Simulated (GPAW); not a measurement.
# SiC (Moissanite 3C): convergence and level of theory in optics

How far do the settings move the optical read-outs of SiC (Moissanite 3C)?

Main program and level: GPAW 26.7.0; DFT, PBE, plane-wave PAW (GPAW data sets), scalar-relativistic, RPA, optical limit.

## Step 1: The structure

Symmetry: F-43m, No. 216, cubic system. The conventional cell has a = 4.358 Å, b = 4.358 Å, c = 4.358 Å, α = 90.00°, β = 90.00°, γ = 90.00°. Nearest to Si lie 4 C at 1.89 Å. Nearest to C lie 4 Si at 1.89 Å. Farther neighbours are not listed.

## Step 2: Ground state

The self-consistent density comes first; it also tells whether there is a gap, which decides the occupations and the need for a Drude term.

This step: DFT, PBE, plane-wave PAW (GPAW data sets), scalar-relativistic, ground state (GPAW 26.7.0).

Contents of gs.py:

```python
from ase import Atoms
from ase.dft.bandgap import bandgap
from gpaw import GPAW, PW, FermiDirac

atoms = Atoms(['Si', 'C'],
              cell=[[0.000000000000, 2.179000000000, 2.179000000000],
                    [2.179000000000, 0.000000000000, 2.179000000000],
                    [2.179000000000, 2.179000000000, 0.000000000000]],
              scaled_positions=[[0.000000000000, 0.000000000000, 0.000000000000],
                                [0.750000000000, 0.750000000000, 0.750000000000]],
              pbc=[True, True, True])
atoms.calc = GPAW(mode=PW(500), xc='PBE', kpts={'size': (9, 9, 9), 'gamma': True},
                  occupations=FermiDirac(0.05), maxiter=150, txt='gs.txt')
print('energy (eV)', atoms.get_potential_energy())
print('Fermi level (eV)', atoms.calc.get_fermi_level())
print('valence electrons', atoms.calc.get_number_of_electrons())
print('gap (eV)', bandgap(atoms.calc, output=None)[0])
print('direct gap (eV)', bandgap(atoms.calc, direct=True, output=None)[0])
atoms.calc.write('gs.gpw')
```

The run is started by

```bash
> OMP_NUM_THREADS=1 python gs.py
```

Numbers of over 12 decimals in the logs are rounded to 6 here.

The program printed:

```text
__  _  _
 | _ |_)|_||  |
 |__||  | ||/\| - 26.7.0

Versions:
  Python: 3.12.14
  ASE:    3.29.0
  Numpy:  2.5.5
  Scipy:  1.18.1
  Libxc:  7.0.0

Input parameters:
  mode=PW(ecut=500.0),
  kpts=MonkhorstPack(size=(9, 9, 9), gamma=True),
  maxiter=150,
  occupations=Occupations(name='fermi-dirac', width=0.05, fixmagmom=False),
  xc=XC(name='PBE')

Diagonalizing LCAO Hamiltonian
Converting LCAO to pw mode

[...]
|          6 |        15.551 |     0.000 |
|          7 |        15.551 |     0.000 |

Gap: 1.496 eV
Transition (v -> c):
  (s=0, k=0, n=3, [0.00, 0.00, 0.00]) -> (s=0, k=30, n=4, [0.44, 0.44, 0.00])
Direct/indirect transitions are different
Direct gap: 4.622 eV
Transition at: (s=0, k=30, n=3, [0.44, 0.44, 0.00])

--- standard output ---
energy (eV) -14.966462
Fermi level (eV) 8.993398
valence electrons 8.0
gap (eV) 1.495575
direct gap (eV) 4.621724
[key lines of the parts left out:]
Converged in 8 steps
Free energy:     -14.966462
dipole moment: (-8.038476, -8.038476, -8.038476)  # |e|*Ang
```

Run time: 3.9 s. Hardware: 1 thread of Arm Neoverse V1, shared host; peak memory 0.12 GiB.

Numbers from this step:

```
energy                 : -14.97 eV
Fermi energy           : 8.993 eV
gap on the k-mesh      : 1.496 eV
direct gap on the mesh : 4.622 eV
electrons              : 8
```

There is a gap, 1.50 eV on this mesh (points off the mesh can give less), so no carriers' term is needed.

## Step 3: Bands for the response

The response needs many more empty bands than the density does.

This step: DFT, PBE, plane-wave PAW (GPAW data sets), scalar-relativistic, bands at fixed density (GPAW 26.7.0).

Contents of nscf.py:

```python
from ase.dft.bandgap import bandgap
from gpaw import GPAW, FermiDirac

calc = GPAW('gs.gpw').fixed_density(kpts={'size': (14, 14, 14), 'gamma': True}, nbands=23, convergence={'bands': 17},
                                    occupations=FermiDirac(0.001), txt='nscf.txt')
print('gap (eV)', bandgap(calc, output=None)[0])
print('direct gap (eV)', bandgap(calc, direct=True, output=None)[0])
print('top band over the Fermi level (eV)', min(calc.get_eigenvalues(kpt=k)[16] for k in range(len(calc.get_ibz_k_points()))) - calc.get_fermi_level())
calc.write('full.gpw', mode='all')
```

The run is started by

```bash
> OMP_NUM_THREADS=1 python nscf.py
```

The program printed:

```text
Diagonalizing LCAO Hamiltonian
Converting LCAO to pw mode
convergence criteria:
- Maximum integral of absolute [eigenst]ate change: 4e-08 eV^2 / valence electron
maximum number of iterations: 150

SCF iterations
|iter     |      energy | eigst |  dens |
|iter:   1||             | +2.98 |       |
|iter:   2||             | +1.21 |       |
|iter:   3||             | -1.21 |       |
|iter:   4||             | -2.92 |       |
|iter:   5||             | -4.99 |       |
|iter:   6||             | -6.61 |       |
|iter:   7||             | -7.65c|       |
SCF steps: 7
  __  _  _
 | _ |_)|_||  |
 |__||  | ||/\| - 26.7.0

Versions:
  Python: 3.12.14
  ASE:    3.29.0
  Numpy:  2.5.5
  Scipy:  1.18.1
  Libxc:  7.0.0

Input parameters:
  mode=PW(ecut=500.0),
  convergence={'bands': 17},
  gpts=array([16, 16, 16]),
  kpts=MonkhorstPack(size=(14, 14, 14), gamma=True),
  maxiter=150,
  nbands=23,
  occupations=Occupations(name='fermi-dirac', width=0.001, fixmagmom=False),
  parallel={},
  xc=XC(name='PBE')

--- standard output ---
gap (eV) 1.349905
direct gap (eV) 4.542037
top band over the Fermi level (eV) 27.493790
```

Run time: 16 s. Hardware: 1 thread; peak memory 0.16 GiB.

Read-outs, printed or worked out from the files:

| Property | Result |
| --- | --- |
| gap on the k-mesh | 1.350 eV |
| direct gap on the mesh | 4.542 eV |

## Step 4: Dielectric function, RPA

Transitions between filled and empty bands, summed over the zone, give the optical response, so mesh, band count and broadening shape it.

The induced potential is part of this response.

This step: DFT, PBE, plane-wave PAW (GPAW data sets), scalar-relativistic, RPA, optical limit (GPAW 26.7.0).

Contents of df.py:

```python
from gpaw.response.df import DielectricFunction

df = DielectricFunction('full.gpw', frequencies={'type': 'nonlinear', 'domega0': 0.03, 'omega2': 8},
                        ecut=60,
                        eta=0.2,
                        nbands=17,
                        txt='df.txt')
for direction in ['x']:
    df.get_dielectric_function(xc='RPA', direction=direction, filename=f'df_{direction}.csv')
```

The run is started by

```bash
> OMP_NUM_THREADS=1 python df.py
```

The program printed:

```text
Using integrator: PointIntegrator
NonLinearFrequencyDescriptor(from 0.000 to 49.462 eV, 464 points)
Nonperiodic BCs:  [False False False]
Using integrator: PointIntegrator
NonLinearFrequencyDescriptor(from 0.000 to 49.462 eV, 464 points)
Nonperiodic BCs:  [False False False]

Calculating chi0 body with:
    Ground state adapter containing:
    Number of spins: 1
    Number of kpoints: 2744
    Number of irreducible kpoints: 104
    Number of completely occupied states: 4
    Number of partially occupied states: 4

    Linear response parametrization:
    q_c: [0.0, 0.0, 0.0]
[...]
Calculating chi0 optical extensions with:
    Ground state adapter containing:
    Number of spins: 1
    Number of kpoints: 2744
    Number of irreducible kpoints: 104
    Number of completely occupied states: 4
    Number of partially occupied states: 4

    Linear response parametrization:
    Number of frequency points: 464
    Planewave cutoff: 60.0
    Number of bands: 17
    Number of planewaves: 15
    Broadening (eta): 0.2
Integrating chi0 head and wings.

Symmetries of q_c:
    Direct symmetries (Uq -> q): 24
    Indirect symmetries (TUq -> q): 24
In total 48 allowed symmetries.

104 groups of equivalent kpoints. 96.209913% reduction.

Integral kind: spectral function wings
```

Elapsed: 3.6 s, on 1 thread; peak memory 0.2 GiB.

Read-outs, printed or worked out from the files:

| Item | Value |
| --- | --- |
| electronic dielectric constant ε∞, mean over x, y and z (by symmetry where fewer were run) | 6.717 |
| main peak of Im epsilon, first axis | 6.816 eV |

The Im ε, E ∥ x has structure finer than the step of the table below, so its rows give means over 0.5 eV, whole bins alone (the curve runs from 0 to 21.9 eV). Peaks (eV: height): 6.82: 19.9, 8.33: 12.9.

Values under the direct gap are tails of Lorentzian lines. Table of Im ε, E ∥ x by photon energy; means over each step:

| photon energy (eV) | Im ε, E ∥ x |
| --- | --- |
| 0.5 | 0.0216 |
| 1.0 | 0.0447 |
| 1.5 | 0.0712 |
| 2.0 | 0.104 |
| 2.5 | 0.147 |
| 3.0 | 0.209 |
| 3.5 | 0.313 |
| 4.0 | 0.534 |
| 4.5 | 1.40 |
| 5.0 | 3.12 |
| 5.5 | 5.88 |
| 6.0 | 9.10 |
| 6.5 | 15.3 |
| 7.0 | 17.4 |
| 7.5 | 9.80 |
| 8.0 | 10.8 |
| 8.5 | 11.4 |
| 9.0 | 8.17 |
| 9.5 | 6.97 |
| 10.0 | 6.27 |
| 10.5 | 5.26 |
| 11.0 | 3.85 |
| 11.5 | 2.77 |
| 12.0 | 2.63 |
| 12.5 | 2.94 |
| 13.0 | 2.17 |
| 13.5 | 1.88 |
| 14.0 | 1.57 |
| 14.5 | 1.45 |
| 15.0 | 1.40 |
| 15.5 | 1.25 |
| 16.0 | 1.06 |
| 16.5 | 0.818 |
| 17.0 | 0.747 |
| 17.5 | 0.630 |
| 18.0 | 0.566 |
| 18.5 | 0.511 |
| 19.0 | 0.467 |
| 19.5 | 0.377 |
| 20.0 | 0.330 |
| 20.5 | 0.302 |
| 21.0 | 0.246 |
| 21.5 | 0.255 |

## Step 5: ALDA kernel

The adiabatic LDA kernel adds short-range exchange and correlation to the response; in crystals it binds no excitons.

This step: DFT, PBE, plane-wave PAW (GPAW data sets), scalar-relativistic, linear-response TDDFT with the ALDA kernel, optical limit (GPAW 26.7.0).

df.py: that of step 4 with these lines changed.

```diff
@@ -8,2 +8,2 @@
 for direction in ['x']:
-    df.get_dielectric_function(xc='RPA', direction=direction, filename=f'df_{direction}.csv')
+    df.get_dielectric_function(xc='ALDA', direction=direction, filename=f'df_{direction}.csv')
```

The run is started by

```bash
> OMP_NUM_THREADS=1 python df.py
```

The program printed:

```text
Using integrator: PointIntegrator
NonLinearFrequencyDescriptor(from 0.000 to 49.462 eV, 464 points)
Nonperiodic BCs:  [False False False]
Using integrator: PointIntegrator
NonLinearFrequencyDescriptor(from 0.000 to 49.462 eV, 464 points)
Nonperiodic BCs:  [False False False]

Calculating chi0 body with:
    Ground state adapter containing:
    Number of spins: 1
    Number of kpoints: 2744
    Number of irreducible kpoints: 104
    Number of completely occupied states: 4
    Number of partially occupied states: 4

    Linear response parametrization:
    q_c: [0.0, 0.0, 0.0]
[...]
Calculating chi0 optical extensions with:
    Ground state adapter containing:
    Number of spins: 1
    Number of kpoints: 2744
    Number of irreducible kpoints: 104
    Number of completely occupied states: 4
    Number of partially occupied states: 4

    Linear response parametrization:
    Number of frequency points: 464
    Planewave cutoff: 60.0
    Number of bands: 17
    Number of planewaves: 15
    Broadening (eta): 0.2
Integrating chi0 head and wings.

Symmetries of q_c:
    Direct symmetries (Uq -> q): 24
    Indirect symmetries (TUq -> q): 24
In total 48 allowed symmetries.

104 groups of equivalent kpoints. 96.209913% reduction.

Integral kind: spectral function wings
```

Elapsed: 4.1 s, on 1 thread; peak memory 0.29 GiB.

This step gave:

```
electronic dielectric constant ε∞, mean over x, y and z (by symmetry where fewer were run) : 6.826
main peak of Im epsilon, first axis                                                        : 6.813 eV
```

The Im ε has structure finer than the step of the table below, so its rows give means over 0.5 eV, whole bins alone (the curve runs from 0 to 21.9 eV). Peaks (eV: height): base run 6.82: 19.9, 8.33: 12.9; ALDA kernel 6.82: 20.2, 8.33: 13.4.

The runs together. Im ε against photon energy; means over each step:

| photon energy (eV) | base run | ALDA kernel |
| --- | --- | --- |
| 0.5 | 0.0216 | 0.0222 |
| 1.0 | 0.0447 | 0.0459 |
| 1.5 | 0.0712 | 0.0731 |
| 2.0 | 0.104 | 0.107 |
| 2.5 | 0.147 | 0.151 |
| 3.0 | 0.209 | 0.216 |
| 3.5 | 0.313 | 0.322 |
| 4.0 | 0.534 | 0.553 |
| 4.5 | 1.40 | 1.46 |
| 5.0 | 3.12 | 3.27 |
| 5.5 | 5.88 | 6.14 |
| 6.0 | 9.10 | 9.41 |
| 6.5 | 15.3 | 15.6 |
| 7.0 | 17.4 | 17.5 |
| 7.5 | 9.80 | 9.92 |
| 8.0 | 10.8 | 11.2 |
| 8.5 | 11.4 | 11.8 |
| 9.0 | 8.17 | 8.46 |
| 9.5 | 6.97 | 7.08 |
| 10.0 | 6.27 | 6.36 |
| 10.5 | 5.26 | 5.27 |
| 11.0 | 3.85 | 3.81 |
| 11.5 | 2.77 | 2.76 |
| 12.0 | 2.63 | 2.66 |
| 12.5 | 2.94 | 2.92 |
| 13.0 | 2.17 | 2.14 |
| 13.5 | 1.88 | 1.86 |
| 14.0 | 1.57 | 1.54 |
| 14.5 | 1.45 | 1.43 |
| 15.0 | 1.40 | 1.37 |
| 15.5 | 1.25 | 1.22 |
| 16.0 | 1.06 | 1.01 |
| 16.5 | 0.818 | 0.775 |
| 17.0 | 0.747 | 0.713 |
| 17.5 | 0.630 | 0.602 |
| 18.0 | 0.566 | 0.542 |
| 18.5 | 0.511 | 0.488 |
| 19.0 | 0.467 | 0.445 |
| 19.5 | 0.377 | 0.357 |
| 20.0 | 0.330 | 0.316 |
| 20.5 | 0.302 | 0.290 |
| 21.0 | 0.246 | 0.239 |
| 21.5 | 0.255 | 0.249 |

ε∞ goes from 6.72 to 6.83 and the main peak hardly moves (6.816 to 6.813 eV), at about the same cost with the bands' step included (this step alone took 4.1 s, against 3.6 s).

## Step 6: Summary of results

```yaml
electronic_dielectric_constant_eps_infinity_mean_over_x_y_and_z_by_symmetry_where_fewer_were_run_rpa: 6.72
main_peak_of_im_epsilon_first_axis: 6.82 eV
```

What this shows: ε∞ moves in “ALDA kernel” (+2 %). On the mesh the gap is 1.35 eV and the least direct gap 4.54 eV, so on this mesh the band edges lie at different points. In the base spectrum excitons and phonon-assisted transitions are missing; PBE gaps are as a rule too small, which pulls the onset down and ε∞ up. The sum runs over mesh points, so small or evenly spaced maxima can still be ripples of the mesh.

[Machine, clock and banner lines and Python warnings are left out of the logs.]

[Logs are printed without paths, hosts, clocks, repeated set-up lines and the standing remarks that a program may print on its own settings, such as how far it seeks lower states.]

[Hosts, paths, dates, database ids (printed as entryN), source tags and the programs' standing remarks are cut or masked in the printed files.]
